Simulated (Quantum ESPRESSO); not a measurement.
# Band extrema and thermoelectric coefficients of MgO

How do electrons and holes move in MgO? Find the band edges, their curvature and the transport coefficients against doping.

Main program and level: Quantum ESPRESSO 7.5; DFT PBEsol, scalar-relativistic, plane waves, GBRV ultrasoft pseudopotentials.

**Measured values to reproduce.**

For MgO, rocksalt (bulk crystal), “Electronic structure of alkaline earth and post-transition metal oxides” (2009, arxiv:0908.1581) quotes earlier work: band gap (literature experimental gap) 7.83 eV [Literature value based on experiment; other listed experimental values range from 7.7 to …].

**1. Starting point**

Symmetry: Fm-3m, No. 225, cubic system. Conventional cell: a = 4.212 Å, b = 4.212 Å, c = 4.212 Å, α = 90.00°, β = 90.00°, γ = 90.00°. Mg has 6 O at 2.11 Å nearest. Nearest to O lie 6 Mg at 2.11 Å. Farther neighbours and most contacts between anions are not listed.

As a file:

```cif
data_structure
_symmetry_space_group_name_H-M 'P 1'
_symmetry_Int_Tables_number 1
_cell_length_a 2.9783
_cell_length_b 2.9783
_cell_length_c 2.9783
_cell_angle_alpha 60.000
_cell_angle_beta 60.000
_cell_angle_gamma 60.000
_cell_volume 18.68
loop_
_atom_site_label
_atom_site_type_symbol
_atom_site_fract_x
_atom_site_fract_y
_atom_site_fract_z
_atom_site_occupancy
Mg1 Mg 0.00000 0.00000 0.00000 1
O2 O 0.50000 0.50000 0.50000 1
```

**2. A first look on a coarse mesh**

A cheap first run: it tells metal from semiconductor and sets the mesh and the occupations of what follows.

Contents of probe.in:

```
 &control
    calculation='scf',
    prefix='x',
    outdir='./tmp',
    pseudo_dir='./pseudo',
    tprnfor=.true.,
    tstress=.true.,
    verbosity='high',
 /
 &system
    ibrav=0,
    nat=2,
    ntyp=2,
    ecutwfc=45.0,
    ecutrho=270.0,
    occupations='smearing',
    smearing='gaussian',
    degauss=0.01,
 /
 &electrons
    conv_thr=1.0d-07,
    mixing_beta=0.7,
    electron_maxstep=100,
 /
ATOMIC_SPECIES
 Mg     24.3050  Mg.upf
 O      15.9990  O.upf
CELL_PARAMETERS angstrom
     0.000000000    2.106000000    2.106000000
     2.106000000    0.000000000    2.106000000
     2.106000000    2.106000000    0.000000000
ATOMIC_POSITIONS crystal
 Mg     0.000000000   0.000000000   0.000000000
 O      0.500000000   0.500000000   0.500000000
K_POINTS automatic
 8 8 8 0 0 0
```

The run is started by

```bash
OMP_NUM_THREADS=1 mpirun -n 4 pw.x -nk 4 -in probe.in > probe.out
```

What it wrote:

```text
Program PWSCF v.7.5

     This program is part of the open-source Quantum ESPRESSO suite
     for quantum simulation of materials; please cite
         "P. Giannozzi et al., J. Phys.:Condens. Matter 21 395502 (2009);
         "P. Giannozzi et al., J. Phys.:Condens. Matter 29 465901 (2017);
         "P. Giannozzi et al., J. Chem. Phys. 152 154105 (2020);
     in publications or presentations arising from this work. More details at

     Message from routine setup:
     using ibrav=0 with symmetry is DISCOURAGED, use correct ibrav instead

     G-vector sticks info
     --------------------
     sticks:   dense  smooth     PW     G-vecs:    dense   smooth      PW
     Sum         583     385    121                 9409     5065     941

     Using Slab Decomposition

     bravais-lattice index     =            0
     lattice parameter (alat)  =       5.6282  a.u.
     unit-cell volume          =     126.0671 (a.u.)^3
     number of atoms/cell      =            2
     number of atomic types    =            2
     number of electrons       =        16.00
     number of Kohn-Sham states=           12
     kinetic-energy cutoff     =      45.0000  Ry
     charge density cutoff     =     270.0000  Ry
     scf convergence threshold =      1.0E-07
     mixing beta               =       0.7000
     number of iterations used =            8  plain     mixing
     Exchange-correlation= SLA  PW   PSX  PSC
                           (   1   4  10   8   0   0   0)

     celldm(1)=   5.628235  celldm(2)=   0.000000  celldm(3)=   0.000000
     celldm(4)=   0.000000  celldm(5)=   0.000000  celldm(6)=   0.000000

     crystal axes: (cart. coord. in units of alat)
               a(1) = (   0.000000   0.707107   0.707107 )
               a(2) = (   0.707107   0.000000   0.707107 )
               a(3) = (   0.707107   0.707107   0.000000 )

     reciprocal axes: (cart. coord. in units 2 pi/alat)
               b(1) = ( -0.707107  0.707107  0.707107 )
               b(2) = (  0.707107 -0.707107  0.707107 )
               b(3) = (  0.707107  0.707107 -0.707107 )

     PseudoPot. # 1 for Mg read from file:
     ./pseudo/Mg.upf
     Pseudo is Ultrasoft, Zval = 10.0
     Using radial grid of  821 points,  7 beta functions with:
                l(1) =   0
                l(2) =   0
                l(3) =   0
                l(4) =   1
                l(5) =   1
                l(6) =   2
                l(7) =   2
     Q(r) pseudized with  8 coefficients,  rinner =    1.200   1.200   1.200
                                                       1.200   1.200

     PseudoPot. # 2 for O  read from file:
     ./pseudo/O.upf
     Pseudo is Ultrasoft + core correction, Zval =  6.0
     Using radial grid of  737 points,  5 beta functions with:
                l(1) =   0
                l(2) =   0
                l(3) =   1
                l(4) =   1
                l(5) =   2
     Q(r) pseudized with  8 coefficients,  rinner =    0.900   0.900   0.900
                                                       0.900   0.900

     atomic species   valence    mass     pseudopotential
     Mg               10.00    24.30500     Mg( 1.00)
     O                 6.00    15.99900     O ( 1.00)

     48 Sym. Ops., with inversion, found

                                    s                        frac. trans.

      isym =  1     identity

 cryst.   s( 1) = (     1          0          0      )
                  (     0          1          0      )
                  (     0          0          1      )

 cart.    s( 1) = (  1.0000000 -0.0000000  0.0000000 )
                  ( -0.0000000  1.0000000  0.0000000 )
                  ( -0.0000000  0.0000000  1.0000000 )

      isym =  2     180 deg rotation - cart. axis [0,0,1]

 cryst.   s( 2) = (     0          1         -1      )
                  (     1          0         -1      )
                  (     0          0         -1      )

 cart.    s( 2) = ( -1.0000000  0.0000000  0.0000000 )
                  (  0.0000000 -1.0000000  0.0000000 )
                  (  0.0000000 -0.0000000  1.0000000 )

      isym =  3     180 deg rotation - cart. axis [0,1,0]

 cryst.   s( 3) = (     0         -1          1      )
                  (     0         -1          0      )
                  (     1         -1          0      )

 cart.    s( 3) = ( -1.0000000 -0.0000000 -0.0000000 )
                  (  0.0000000  1.0000000 -0.0000000 )
                  (  0.0000000  0.0000000 -1.0000000 )

      isym =  4     180 deg rotation - cart. axis [1,0,0]

 cryst.   s( 4) = (    -1          0          0      )
                  (    -1          0          1      )
                  (    -1          1          0      )

 cart.    s( 4) = (  1.0000000  0.0000000 -0.0000000 )
                  ( -0.0000000 -1.0000000 -0.0000000 )
                  ( -0.0000000 -0.0000000 -1.0000000 )

      isym =  5     180 deg rotation - cart. axis [1,1,0]

 cryst.   s( 5) = (    -1          0          1      )
[...]
cart.    s( 5) = ( -0.0000000  1.0000000 -0.0000000 )
[...]
isym =  6     180 deg rotation - cart. axis [1,-1,0]

 cryst.   s( 6) = (     0         -1          0      )
[...]
cart.    s( 6) = (  0.0000000 -1.0000000 -0.0000000 )
[...]
isym =  7      90 deg rotation - cart. axis [0,0,-1]

 cryst.   s( 7) = (     0          1          0      )
[...]
cart.    s( 7) = (  0.0000000  1.0000000  0.0000000 )
[...]
isym =  8      90 deg rotation - cart. axis [0,0,1]

 cryst.   s( 8) = (     1          0         -1      )
[...]
cart.    s( 8) = ( -0.0000000 -1.0000000  0.0000000 )
[...]
isym =  9     180 deg rotation - cart. axis [1,0,1]

 cryst.   s( 9) = (    -1          1          0      )
[...]
cart.    s( 9) = (  0.0000000  0.0000000  1.0000000 )
[...]
isym = 10     180 deg rotation - cart. axis [-1,0,1]

 cryst.   s(10) = (     0          0         -1      )
[...]
cart.    s(10) = ( -0.0000000  0.0000000 -1.0000000 )
[...]
isym = 11      90 deg rotation - cart. axis [0,1,0]

 cryst.   s(11) = (     0          0          1      )
[...]
cart.    s(11) = ( -0.0000000 -0.0000000  1.0000000 )
[...]
isym = 12      90 deg rotation - cart. axis [0,-1,0]

 cryst.   s(12) = (     1         -1          0      )
[...]
cart.    s(12) = (  0.0000000 -0.0000000 -1.0000000 )
[...]
occupation numbers
[...]
k =-0.1768-0.3536 0.3536 (   636 PWs)   bands (ev):

[...]
occupation numbers
[...]
k =-0.0884-0.2652 0.2652 (   635 PWs)   bands (ev):

[...]
occupation numbers
[...]
k = 0.0000-0.1768 0.1768 (   648 PWs)   bands (ev):

[...]
occupation numbers
[...]
k = 0.3536 0.0000 0.0000 (   632 PWs)   bands (ev):

[...]
occupation numbers
[...]
k = 0.4419 0.0884-0.0884 (   639 PWs)   bands (ev):

[...]
occupation numbers
[...]
k =-0.1768-0.5303 0.5303 (   649 PWs)   bands (ev):

[...]
occupation numbers
[...]
k =-0.0884-0.4419 0.4419 (   647 PWs)   bands (ev):

[...]
occupation numbers
[...]
k = 0.0000-0.3536 0.3536 (   636 PWs)   bands (ev):

[...]
k = 0.5303-0.0000 0.0000 (   640 PWs)   bands (ev):

[...]
k =-0.0884-0.6187 0.6187 (   648 PWs)   bands (ev):

[...]
k = 0.0000-0.5303 0.5303 (   660 PWs)   bands (ev):

[...]
k =-0.7071 0.0000 0.0000 (   636 PWs)   bands (ev):

[...]
k = 0.3536 0.1768 0.0000 (   634 PWs)   bands (ev):

[...]
occupation numbers
[...]
k =-0.2652-0.4419 0.6187 (   647 PWs)   bands (ev):

[...]
occupation numbers
[...]
k =-0.1768-0.3536 0.5303 (   648 PWs)   bands (ev):

[...]
occupation numbers
[...]
k =-0.1768-0.5303 0.7071 (   652 PWs)   bands (ev):

[...]
occupation numbers
[...]
k =-0.0884-0.4419 0.6187 (   652 PWs)   bands (ev):

   -64.1747 -31.1892 -31.1694 -31.1509  -7.8696   4.1621   5.1915   6.3131
    18.1648  19.3341  20.1146  24.2232

     occupation numbers
     1.0000   1.0000   1.0000   1.0000   1.0000   1.0000   1.0000   1.0000
     0.0000   0.0000   0.0000   0.0000

          k = 0.0000-0.3536 0.5303 (   647 PWs)   bands (ev):

   -64.1752 -31.1866 -31.1728 -31.1459  -7.9118   4.2818   4.9799   6.5078
    18.3364  19.2986  20.3585  24.2686

     occupation numbers
     1.0000   1.0000   1.0000   1.0000   1.0000   1.0000   1.0000   1.0000
     0.0000   0.0000   0.0000   0.0000

          k =-0.7071 0.1768-0.0000 (   642 PWs)   bands (ev):

   -64.1743 -31.1945 -31.1622 -31.1565  -7.8473   3.8877   5.7868   6.1238
    17.5532  18.4884  20.3432  24.9502

     occupation numbers
     1.0000   1.0000   1.0000   1.0000   1.0000   1.0000   1.0000   1.0000
     0.0000   0.0000   0.0000   0.0000

          k =-0.7071 0.3536 0.0000 (   648 PWs)   bands (ev):

   -64.1743 -31.1783 -31.1783 -31.1575  -7.8141   4.7200   4.7200   5.9130
    19.2210  19.2210  19.8052  23.1346

     occupation numbers
     1.0000   1.0000   1.0000   1.0000   1.0000   1.0000   1.0000   1.0000
     0.0000   0.0000   0.0000   0.0000

     the Fermi energy is    10.4135 ev

!    total energy              =    -157.60531959 Ry
     estimated scf accuracy    <          9.4E-10 Ry
     smearing contrib. (-TS)   =      -0.00000000 Ry
     internal energy E=F+TS    =    -157.60531959 Ry

     The total energy is F=E-TS. E is the sum of the following terms:
     one-electron contribution =     -86.86565492 Ry
     hartree contribution      =      48.11625436 Ry
     xc contribution           =     -24.08782016 Ry
     ewald contribution        =     -94.76809886 Ry

     convergence has been achieved in   7 iterations

     Forces acting on atoms (cartesian axes, Ry/au):

     atom    1 type  1   force =     0.00000000    0.00000000   -0.00000000
     atom    2 type  2   force =    -0.00000000   -0.00000000    0.00000000
     The non-local contrib.  to forces
     atom    1 type  1   force =     0.00000000    0.00000000    0.00000000
     atom    2 type  2   force =     0.00000000   -0.00000000    0.00000000
     The ionic contribution  to forces
     atom    1 type  1   force =     0.00000000    0.00000000    0.00000000
     atom    2 type  2   force =     0.00000000   -0.00000000    0.00000000
     The local contribution  to forces
     atom    1 type  1   force =     0.00000000    0.00000000    0.00000000
     atom    2 type  2   force =    -0.00000000   -0.00000000   -0.00000000
     The core correction contribution to forces
     atom    1 type  1   force =     0.00000000    0.00000000    0.00000000
     atom    2 type  2   force =    -0.00000000   -0.00000000   -0.00000000
     The Hubbard contrib.    to forces
     atom    1 type  1   force =     0.00000000    0.00000000    0.00000000
     atom    2 type  2   force =     0.00000000    0.00000000    0.00000000
     The SCF correction term to forces
     atom    1 type  1   force =    -0.00000000    0.00000000    0.00000000
     atom    2 type  2   force =    -0.00000000    0.00000000    0.00000000

     Total force =     0.000000     Total SCF correction =     0.000000

     Computing stress (Cartesian axis) and pressure

          total   stress  (Ry/bohr**3)                   (kbar)     P=        3.20
   0.00002173   0.00000000   0.00000000            3.20        0.00        0.00
   0.00000000   0.00002173   0.00000000            0.00        3.20        0.00
   0.00000000   0.00000000   0.00002173            0.00        0.00        3.20

     kinetic stress (kbar)  24178.16      0.00      0.00
                                0.00  24178.16      0.00
                                0.00      0.00  24178.16

     local   stress (kbar)  -3708.26     -0.00     -0.00
                               -0.00  -3708.26      0.00
                               -0.00      0.00  -3708.26

     nonloc. stress (kbar)   6579.33      0.00     -0.00
                                0.00   6579.33      0.00
                               -0.00      0.00   6579.33

     hartree stress (kbar)  18715.29      0.00      0.00
                                0.00  18715.29      0.00
                                0.00      0.00  18715.29

     exc-cor stress (kbar)  -8584.53     -0.00     -0.00
                               -0.00  -8584.53      0.00
                               -0.00      0.00  -8584.53

     corecor stress (kbar)   -315.80     -0.00     -0.00
                               -0.00   -315.80     -0.00
                               -0.00     -0.00   -315.80

     ewald   stress (kbar) -36860.98      0.00      0.00
                                0.00 -36860.98      0.00
                                0.00      0.00 -36860.98

     hubbard stress (kbar)      0.00      0.00      0.00
                                0.00      0.00      0.00
                                0.00      0.00      0.00

     DFT-D   stress (kbar)      0.00      0.00      0.00
[...]
XDM     stress (kbar)      0.00      0.00      0.00
[...]
dft-nl  stress (kbar)      0.00      0.00      0.00
                                0.00      0.00      0.00
                                0.00      0.00      0.00

     TS-vdW  stress (kbar)      0.00      0.00      0.00
                                0.00      0.00      0.00
                                0.00      0.00      0.00

     MDB     stress (kbar)      0.00      0.00      0.00
                                0.00      0.00      0.00
                                0.00      0.00      0.00

     3D-RISM stress (kbar)      0.00      0.00      0.00
                                0.00      0.00      0.00
                                0.00      0.00      0.00

     Writing all to output data dir ./tmp/x.save/ :
     XML data file, charge density, pseudopotentials, collected wavefunctions

   JOB DONE.
```

Wall time 2 s (4 MPI ranks of Intel Xeon Platinum 8375C at 2.90GHz (Ice Lake), shared host); peak memory 0.08 GiB.

Numbers from this step:

```
free energy                  : -2144.3296 eV
energy per atom              : -1072.1648 eV
volume per atom              : 9.341 Å³
pressure                     : 0.32 GPa
gap on the ground-state mesh : 4.665 eV
```

The cell starts near rest (0.3 GPa), and the mesh shows a gap of 4.66 eV.

(Continued in part 2 of 5.)

[Launcher and loader lines and one remark on files are left out of these logs.]

[Logs are printed without paths, hosts, clocks, repeated set-up lines and the standing remarks that a program may print on its own settings, such as how far it seeks lower states.]

[Hosts, paths, dates, database ids (printed as entryN), source tags and the programs' standing remarks are cut or masked in the printed files.]
